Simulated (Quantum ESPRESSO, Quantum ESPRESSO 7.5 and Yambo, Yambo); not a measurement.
**Beyond one shot: AgBr (Bromargyrite)**

How far does self-consistency move the gap of AgBr (Bromargyrite)?

Method: PBE and many-body steps on it, plane waves, in Quantum ESPRESSO 7.5 and Yambo 5.3.0.

## 1. The starting structure

Symmetry: Fm-3m, No. 225, cubic system. Conventional cell: a = 5.775 Å, b = 5.775 Å, c = 5.775 Å, α = 90.00°, β = 90.00°, γ = 90.00°. Nearest to Ag lie 6 Br at 2.89 Å. Nearest to Br lie 6 Ag at 2.89 Å. Farther neighbours and most contacts between anions are not listed.

The cell and positions come from the Crystallography Open Database and are kept as given unless a step says otherwise.

## 2. Empty states on the mesh, 4×4×4 mesh, 127 bands

This step: Quantum ESPRESSO 7.5; DFT, PBE, plane waves, norm-conserving pseudopotentials.

The sums over transitions need many empty states on a uniform mesh; this step solves for them.

File pw.in:

```
&control
  calculation = 'nscf'
  prefix = 'x'
  outdir = 'o'
  pseudo_dir = 'pseudo'
/
&system
  ibrav = 0
  nat = 2
  ntyp = 2
  ecutwfc = 76.0
  nbnd = 127
  force_symmorphic = .true.
/
&electrons
  conv_thr = 1e-9
  electron_maxstep = 80
  diago_full_acc = .true.
  diago_thr_init = 5e-6
/
ATOMIC_SPECIES
  Ag 107.87 Ag.upf
  Br 79.904 Br.upf
CELL_PARAMETERS angstrom
  0.0000000000 2.8872500000 2.8872500000
  2.8872500000 -0.0000000000 2.8872500000
  2.8872500000 2.8872500000 0.0000000000
ATOMIC_POSITIONS crystal
  Ag 0.0000000000 0.0000000000 0.0000000000
  Br 0.5000000000 0.5000000000 0.5000000000
K_POINTS automatic
  4 4 4 0 0 0
```

Run with:

```console
$ OMP_NUM_THREADS=1 mpirun -n 4 pw.x -nk 4 -in pw.in > pw.out
```

Output:

```text
Program PWSCF v.7.5 starts

     This program is part of the open-source Quantum ESPRESSO suite
     for quantum simulation of materials; please cite
         "P. Giannozzi et al., J. Phys.:Condens. Matter 21 395502 (2009);
         "P. Giannozzi et al., J. Phys.:Condens. Matter 29 465901 (2017);
         "P. Giannozzi et al., J. Chem. Phys. 152 154105 (2020);
     in publications or presentations arising from this work. More details at

     Atomic positions and unit cell read from directory:
     o/x.save/

     Message from routine setup:
[...]
66.0470  66.8333  67.2346  67.8987  68.3265  68.3265  70.0729  70.0729
     [... 4 further rows ...]
    95.2576  95.3623  95.4875  95.4875  96.9236  96.9236  97.4245  97.4245
    98.2238  98.2238  98.8379  99.1181  99.6655 100.1354 101.9181

          k = 0.3536 0.0000 0.0000 (  3615 PWs)   bands (ev):

     [... further k-points ...]

     highest occupied, lowest unoccupied level (ev):     9.3930   10.0695

     XML data file, pseudopotentials, collected wavefunctions

=------------------------------------------------------------------------------=
   JOB DONE.
=------------------------------------------------------------------------------=
```

It took 11 s on 4 MPI ranks of Intel Xeon Platinum 8259CL at 2.50GHz (Skylake/Cascade Lake), shared host; peak memory 0.39 GiB; 44 s of CPU time.

Numbers from this step:

```yaml
gap: 0.6765 eV
k_of_the_valence_top: 0, 0, -0.5
k_of_the_conduction_bottom: 0, 0, 0
least_direct_gap: 2.544 eV
k_points_computed: 8
lowest_point_of_the_top_converged_band_above_the_valence_top: 89.1805 eV
```

On this mesh the gap is 0.676 eV.

The density comes from a self-consistent run that is not shown.

## 3. Conversion and set-up

This step: Yambo 5.3.0; conversion and set-up on PBE, plane waves, norm-conserving pseudopotentials.

The states are converted to the many-body program's format and the q mesh is built.

Run with:

```console
$ (cd o/x.save; p2y > p2y.log; mv SAVE ../..); yambo > setup.log
```

Output:

```text
 Yambo, version 5.3.0

 [02] CORE Variables Setup
 =========================

  [02.01] Unit cells
  ==================

  Cell kind             :  FCC
  Atoms in the cell     :  Ag  Br
  number of Ag atoms    :  1
  number of Br atoms    :  1

  List of atomic masses
  Mass of Ag    :  107.8700
  Mass of Br    :  79.90400

  List of atomic coordinates    : [cc]
  Ag1       :  0.000000  0.000000  0.000000  order 1
  Br1       :  5.456112  5.456112  5.456112  order 2

  Alat factors          :  5.456112  5.456112  5.456112 [a.u.]
  Direct lattice volume :  324.8477 [a.u.]
[...]
==========================================

 IBZ Q-points                                      :   8
 BZ  Q-points                                      :   64

 K/Q-points units:
 rlu = crystal or reduced units; cc = cartesian coordinates; iku = interal k-units

 Q [1]          [rlu]:  0.000000  0.000000  0.000000
 Q [2]          [rlu]:  0.87369E-17  0.87369E-17  0.25000
 Q [3]          [rlu]: -0.17474E-16 -0.17474E-16 -0.50000
[...]
Q [7]          [rlu]:  0.55646E-16 -0.50000     -0.50000
 Q [8]          [rlu]:  0.250000 -0.500000 -0.250000

  [03.01] X indexes
  =================

   [03.01.01] Sigma indexes
   ========================

 [06] Game Over & Game summary
```

## 4. G0W0

Now the one-shot GW correction: screening in the RPA, then the self-energy of the levels asked for.

This step: G0W0 on PBE, plane waves, norm-conserving pseudopotentials.

File gw1.in:

```
HF_and_locXC
gw0
dyson
ppa
em1d
rim_cut
RandQpts= 1000000
RandGvec= 1 RL
EXXRLvcs= 76 Ry
VXCRLvcs= 304 Ry
Chimod= "HARTREE"
% BndsRnXp
 1 | 127 |
%
NGsBlkXp= 14.5 Ry
% LongDrXp
 1 | 1 | 1 |
%
% GbndRnge
 1 | 127 |
%
DysSolver= "n"
ExtendOut
PPAPntXp= 27.21138 eV
% QPkrange
 3 | 3 | 17 | 20 |
 1 | 1 | 17 | 20 |
%
```

Run with:

```console
$ OMP_NUM_THREADS=1 mpirun -n 4 yambo -F gw1.in -J gw1 -C gw1 > gw1.log
```

Output:

```text
 Yambo, version 5.3.0

 [02] CORE Variables Setup
 =========================

  [... cell, symmetries and grids as in the set-up ...]

  [02.05] Energies & Occupations
  ==============================

  [X] === General ===
  [X] Electronic Temperature                        :  0.000000  0.000000 [eV K]
  [X] Bosonic    Temperature                        :  0.000000  0.000000 [eV K]
  [X] Finite Temperature mode                       : no
  [X] El. density                                   :  0.74786E+24 [cm-3]
  [X] Fermi Level                                   :  9.392987 [eV]

  [X] === Gaps and Widths ===
  [X] Conduction Band Min                           :  0.676466 [eV]
  [X] Valence Band Max                              :  0.000000 [eV]
  [X] Filled Bands                                  :  18
  [X] Empty Bands                                   :   19  127
  [X] Direct Gap                                    :  2.544364 [eV]
  [X] Direct Gap localized at k                     :  1
  [X] Indirect Gap                                  :  0.676466 [eV]
  [X] Indirect Gap between kpts                     :  3  1
  [X] Last valence band width                       :  2.238986 [eV]
  [X] 1st conduction band width                     :  4.251732 [eV]

 [03] Transferred momenta grid and indexing
 ==========================================

 IBZ Q-points                                      :   8
 BZ  Q-points                                      :   64

 K/Q-points units:
 rlu = crystal or reduced units; cc = cartesian coordinates; iku = interal k-units

 Q [1]          [rlu]:  0.000000  0.000000  0.000000
 Q [2]          [rlu]:  0.87369E-17  0.87369E-17  0.25000
 Q [3]          [rlu]: -0.17474E-16 -0.17474E-16 -0.50000
 Q [4]          [rlu]: -0.27823E-16  0.25000      0.25000
 Q [5]          [rlu]: -0.58773E-17  0.25000      0.50000
 Q [6]          [rlu]: -0.17474E-16  0.25000     -0.25000
 Q [7]          [rlu]:  0.55646E-16 -0.50000     -0.50000
 Q [8]          [rlu]:  0.250000 -0.500000 -0.250000

 [04] Coloumb potential Random Integration (RIM)
 ===============================================

  [04.01] RIM initialization
  ==========================

  * Diagonal components only detected *

  8 x (sBL volume)        :  0.095449 [a.u.]
  sBZ random points       :  1000000
  Points outside the sBZ  :   7987327
  RL volume               :  0.763589 [a.u.]
  Integrated volume       :  0.764801 [a.u.]

  [04.02] RIM integrals
  =====================

  Gamma point sphere radius             :  0.082897 [a.u.]
  Points outside the sphere             :   799513
  [Int_sBZ(q=0) 1/q^2]*(Vol_sBZ)^(-1/3) =:  7.764325
                                 should be <:  7.795600

  Summary of Coulomb integrals for non-metallic bands |Q|[au] RIM/Bare

  Q [1] 0.100000E-4 0.995988 * Q [2] 0.249326 1.066027
  Q [4] 0.287897 1.065367 * Q [6] 0.407147 1.027704
  Q [5] 0.477423 1.020621 * Q [3] 0.498652 1.018189
  Q [7] 0.575793 1.014680 * Q [8] 0.643756 1.011664

 [05] Dipoles
 ============

  [05.01] Setup: observables and procedures
  =========================================

 [06] Dynamic Dielectric Matrix (PPA)
 ====================================

 [WR./gw1//ndb.pp]---------------------------------------------------------------
  Brillouin Zone Q/K grids (IBZ/BZ)                :    8   64    8   64
  RL vectors                                       :   4477 [WF]
  Coulomb cutoff potential                         : none
  Electronic Temperature                           :  0.000000 [K]
  Bosonic    Temperature                           :  0.000000 [K]
  PPA    diel. fun.  energies                      : Perdew, Burke & Ernzerhof(X)+Perdew, Burke & Ernzerhof(C)
  wavefunctions                                    : Perdew, Burke & Ernzerhof(X)+Perdew, Burke & Ernzerhof(C)
  Global Gauge                                     : length
  X matrix size                                    :  307
  X band range                                     :    1  127
  X e/h energy range                               : -1.000000 -1.000000 [eV]
  X Time ordering                                  : R
  X Hxc Kernel                                     : HARTREE
  X Drude frequency                                :  0.000000  0.000000
  X poles                                          :  100.0000 [o/o]
  RL vectors in the sum                            :   4477
  [r,Vnl] included                                 : yes
  Field direction                                  :  0.577350E-5  0.577350E-5  0.577350E-5
  BZ energy Double Grid                            : no
  BZ energy DbGd points                            : 0
  BZ Q point size factor                           : -1.000000
  X Optical Averaged directions                    : none

 [07] Local Exchange-Correlation + Non-Local Fock
 ================================================

 [VXC] Plane waves :  29123
 [EXS] Plane waves :   3719

 QP @ state[ 1 ] K range:  1  1
 QP @ state[ 1 ] b range:  17  20
 QP @ state[ 2 ] K range:  3  3
 QP @ state[ 2 ] b range:  17  20

 [xc] Functional : Perdew, Burke & Ernzerhof(X)+Perdew, Burke & Ernzerhof(C)
 [xc] LIBXC used to calculate xc functional
  PP Number of Atomic Species                      :  2
  NLCC RL compoments                               :  29123
  PP Number of Atomic Species                      :  2
  NLCC RL compoments                               :  29123

 [xc] E_xc :  -26.50061 [Ha]
      E_xc :  -53.00121 [Ry]

  Local XC kind (lXC) : Perdew, Burke & Ernzerhof(X)+Perdew, Burke & Ernzerhof(C)
  Non-Local XC kind (nlXC) : Hartree-Fock

  Corrections @ K [1] :  [eV]
 <17|nlXC|17> = -19.81461 -0.54287E-17 <17|lXC|17> = -14.89958 -0.18882E-15
 <18|nlXC|18> = -19.81457  0.13503E-17 <18|lXC|18> = -14.89959  0.000000
 <19|nlXC|19> = -7.855292 -0.16443E-17 <19|lXC|19> = -11.58100  0.000000
 <20|nlXC|20> = -6.470909 -0.14226E-17 <20|lXC|20> = -11.58768  0.000000

  Corrections @ K [3] :  [eV]
 <17|nlXC|17> = -26.08887 -0.98897E-17 <17|lXC|17> = -20.90963  0.000000
 <18|nlXC|18> = -26.08886  0.21020E-17 <18|lXC|18> = -20.90963  0.000000
 <19|nlXC|19> = -5.381686  0.20594E-17 <19|lXC|19> = -9.309766 -0.18882E-15
 <20|nlXC|20> = -9.470412  0.25197E-17 <20|lXC|20> = -14.51292  0.11801E-15

 [08] Dyson equation: Newton solver
 ==================================

  [08.01] G0W0 (W PPA)
  ====================

  [  GW  ] Bands range     :    1  127
  [GW/PPA] G damping       :  0.100000 [eV]

  QP @ state[ 1 ] K range:  1  1
  QP @ state[ 1 ] b range:  17  20
  QP @ state[ 2 ] K range:  3  3
  QP @ state[ 2 ] b range:  17  20

   Sc/G bands                                       :    1  127
   Sc/G damping                                     :  0.100000 ev
   Sc bands terminator                              : no
   Sx RL components                                 :   3719

   QP @ state[ 1 ] K range                          :  1  1
   QP @ state[ 1 ] b range                          :  17  20
   QP @ state[ 2 ] K range                          :  3  3
   QP @ state[ 2 ] b range                          :  17  20
   GF energies kind                                 : Perdew, Burke & Ernzerhof(X)+Perdew, Burke & Ernzerhof(C)
   GF WF`s kind                                     : Perdew, Burke & Ernzerhof(X)+Perdew, Burke & Ernzerhof(C)
   Xs energies kind                                 : Perdew, Burke & Ernzerhof(X)+Perdew, Burke & Ernzerhof(C)
   Xs WF`s kind                                     : Perdew, Burke & Ernzerhof(X)+Perdew, Burke & Ernzerhof(C)

 [11] Game Over & Game summary
```

This step gave:

```yaml
g0w0_gap_on_the_points_computed: 2.041 eV
starting_gap_on_the_mesh: 0.6765 eV
k_of_the_valence_top: 0, 0, -0.5
k_of_the_conduction_bottom: 0, 0, 0
least_direct_g0w0_gap_on_the_computed_points: 4.431 eV
z_at_the_valence_top: 0.8021
z_at_the_conduction_bottom: 0.8283
```

The gap on the mesh goes from 0.68 eV to 2.04 eV, a correction of +1.36 eV.

## 5. evGW0, cycle 1

This step: evGW0 on PBE, plane waves, norm-conserving pseudopotentials.

gw3.in, as its differences from gw1.in of step 4:

```diff
@@ -25,4 +25,4 @@
 % QPkrange
- 3 | 3 | 17 | 20 |
- 1 | 1 | 17 | 20 |
+ 1 | 8 | 16 | 21 |
 %
+GfnQPdb= "E < ./gw2/ndb.QP"
```

Run with:

```console
$ OMP_NUM_THREADS=1 mpirun -n 4 yambo -F gw3.in -J gw3,gw1_W -C gw3 > gw3.log
```

Output:

```text
 Yambo, version 5.3.0

 [02] CORE Variables Setup
 =========================

  [... cell, symmetries and grids as in the set-up ...]

  [02.05] Energies & Occupations
  ==============================

  [X] === General ===
  [X] Electronic Temperature                        :  0.000000  0.000000 [eV K]
  [X] Bosonic    Temperature                        :  0.000000  0.000000 [eV K]
  [X] Finite Temperature mode                       : no
  [X] El. density                                   :  0.74786E+24 [cm-3]
  [X] Fermi Level                                   :  9.392987 [eV]

  [X] === Gaps and Widths ===
  [X] Conduction Band Min                           :  0.676466 [eV]
  [X] Valence Band Max                              :  0.000000 [eV]
  [X] Filled Bands                                  :  18
  [X] Empty Bands                                   :   19  127
  [X] Direct Gap                                    :  2.544364 [eV]
  [X] Direct Gap localized at k                     :  1
  [X] Indirect Gap                                  :  0.676466 [eV]
  [X] Indirect Gap between kpts                     :  3  1
  [X] Last valence band width                       :  2.238986 [eV]
  [X] 1st conduction band width                     :  4.251732 [eV]

 [03] Transferred momenta grid and indexing
 ==========================================

 IBZ Q-points                                      :   8
 BZ  Q-points                                      :   64

 K/Q-points units:
 rlu = crystal or reduced units; cc = cartesian coordinates; iku = interal k-units

 Q [1]          [rlu]:  0.000000  0.000000  0.000000
 Q [2]          [rlu]:  0.87369E-17  0.87369E-17  0.25000
 Q [3]          [rlu]: -0.17474E-16 -0.17474E-16 -0.50000
[...]
[G+QP] Indirect Gap                               :  2.040845 [eV]
  [G+QP] Indirect Gap between kpts                  :  3  1
  [G+QP] Last valence band width                    :  2.390486 [eV]
  [G+QP] 1st conduction band width                  :  4.207445 [eV]

  [coarse-grid] Minimum Bare Gap        [ev]:  0.676466
  [coarse-grid] Minimum Gap Correction  [ev]:  1.364378

  Eqp @ K [1]
  -82.96977 -55.84266 -55.84266 -55.84236 -55.84236 -55.84236 -49.40420 -49.40420
  -49.40420 -13.85354  -2.58344  -2.58344  -2.58344  -2.58280  -2.58280  -2.39055
   -2.39053  -2.39054   2.04079  11.86324  11.86330  11.57472  12.89884  13.43081
[...]
Eqp @ K [2]
[...]
Eqp @ K [3]
[...]
Eqp @ K [4]
[...]
Eqp @ K [5]
[...]
[... 2 further k-points ...]
  Eqp @ K [8]
[...]
16.68506  17.60754  20.88981  20.88981  20.89521  21.77030  23.89844  23.89844
   24.33311  25.05310  28.15275  29.72088  29.79650  29.79650  30.97818  30.97818

 [07] Dipoles
 ============

  [07.01] Setup: observables and procedures
  =========================================

 [08] Dynamic Dielectric Matrix (PPA)
 ====================================

   Sc/G bands                                       :    1  127
   Sc/G damping                                     :  0.100000 ev
   Sc bands terminator                              : no
   Sx RL components                                 :   3719

   QP @ state[ 1 ] K range                          :   1   8
   QP @ state[ 1 ] b range                          :  16  21
   GF energies kind                                 : Perdew, Burke & Ernzerhof(X)+Perdew, Burke & Ernzerhof(C)+ E < ./gw2/ndb.QP + @E Fit
   GF WF`s kind                                     : Perdew, Burke & Ernzerhof(X)+Perdew, Burke & Ernzerhof(C)
   Xs energies kind                                 : Perdew, Burke & Ernzerhof(X)+Perdew, Burke & Ernzerhof(C)
   Xs WF`s kind                                     : Perdew, Burke & Ernzerhof(X)+Perdew, Burke & Ernzerhof(C)

 [13] Game Over & Game summary
```

This step gave:

```
quasiparticle gap on the mesh                         : 2.162 eV
gap of the density functional on the mesh             : 0.6765 eV
k of the valence top                                  : 0, 0, -0.5
k of the conduction bottom                            : 0, 0, 0
least direct quasiparticle gap on the computed points : 4.572 eV
Z at the valence top                                  : 0.8031
Z at the conduction bottom                            : 0.8395
```

Against G0W0 in Yambo (4×4×4 mesh, 127 bands, screening to 197.3 eV, Godby-Needs plasmon pole), the gap moves by +0.122 eV.

The program's own table gives 2.381 eV, which is too large where the input levels are shifted: this version takes Σc at the unshifted level E₀, yet steps from the shifted one. The value above is the Newton step from E₀, E₀ + Z(Σc + Σx − Vxc), rebuilt from the printed columns.

## 6. evGW0, cycle 2

The corrected levels of the last cycle go back in.

gw4.in, as its differences from gw3.in of step 5:

```diff
@@ -27,2 +27,2 @@
 %
-GfnQPdb= "E < ./gw2/ndb.QP"
+GfnQPdb= "E < ./gw3_fix/ndb.QP"
```

Run with:

```console
$ OMP_NUM_THREADS=1 mpirun -n 4 yambo -F gw4.in -J gw4,gw1_W -C gw4 > gw4.log
```

Output:

```text
 Yambo, version 5.3.0

 [02] CORE Variables Setup
 =========================

  [... cell, symmetries and grids as in the set-up ...]

  [02.05] Energies & Occupations
  ==============================

  [X] === General ===
  [X] Electronic Temperature                        :  0.000000  0.000000 [eV K]
  [X] Bosonic    Temperature                        :  0.000000  0.000000 [eV K]
  [X] Finite Temperature mode                       : no
  [X] El. density                                   :  0.74786E+24 [cm-3]
[...]
Sx RL components                                 :   3719

   QP @ state[ 1 ] K range                          :   1   8
   QP @ state[ 1 ] b range                          :  16  21
   GF energies kind                                 : Perdew, Burke & Ernzerhof(X)+Perdew, Burke & Ernzerhof(C)+ E < ./gw2/ndb.QP + @E Fit+ E < ./gw3_fix/
   GF WF`s kind                                     : Perdew, Burke & Ernzerhof(X)+Perdew, Burke & Ernzerhof(C)
   Xs energies kind                                 : Perdew, Burke & Ernzerhof(X)+Perdew, Burke & Ernzerhof(C)
   Xs WF`s kind                                     : Perdew, Burke & Ernzerhof(X)+Perdew, Burke & Ernzerhof(C)

 [13] Game Over & Game summary
```

Numbers from this step:

```yaml
quasiparticle_gap_on_the_mesh: 2.176 eV
gap_of_the_density_functional_on_the_mesh: 0.6765 eV
k_of_the_valence_top: 0, 0, -0.5
k_of_the_conduction_bottom: 0, 0, 0
least_direct_quasiparticle_gap_on_the_computed_points: 4.586 eV
```

Against the cycle before, the gap moves by +0.014 eV.

The program's own table gives 2.413 eV, which is too large where the input levels are shifted: this version takes Σc at the unshifted level E₀, yet steps from the shifted one. The value above is the Newton step from E₀, E₀ + Z(Σc + Σx − Vxc), rebuilt from the printed columns.

(Continued in part 2 of 2.)

[Paths, hosts, dates, memory and timing lines, banners, echoed tables and standing remarks are left out of the program output.]

[Logs are printed without paths, hosts, clocks, repeated set-up lines and the standing remarks that a program may print on its own settings, such as how far it seeks lower states.]

[Runs of the session that timed out or met a known fault of the program may be left out.]

[Hosts, paths, dates, database ids (printed as entryN), source tags and the programs' standing remarks are cut or masked in the printed files.]
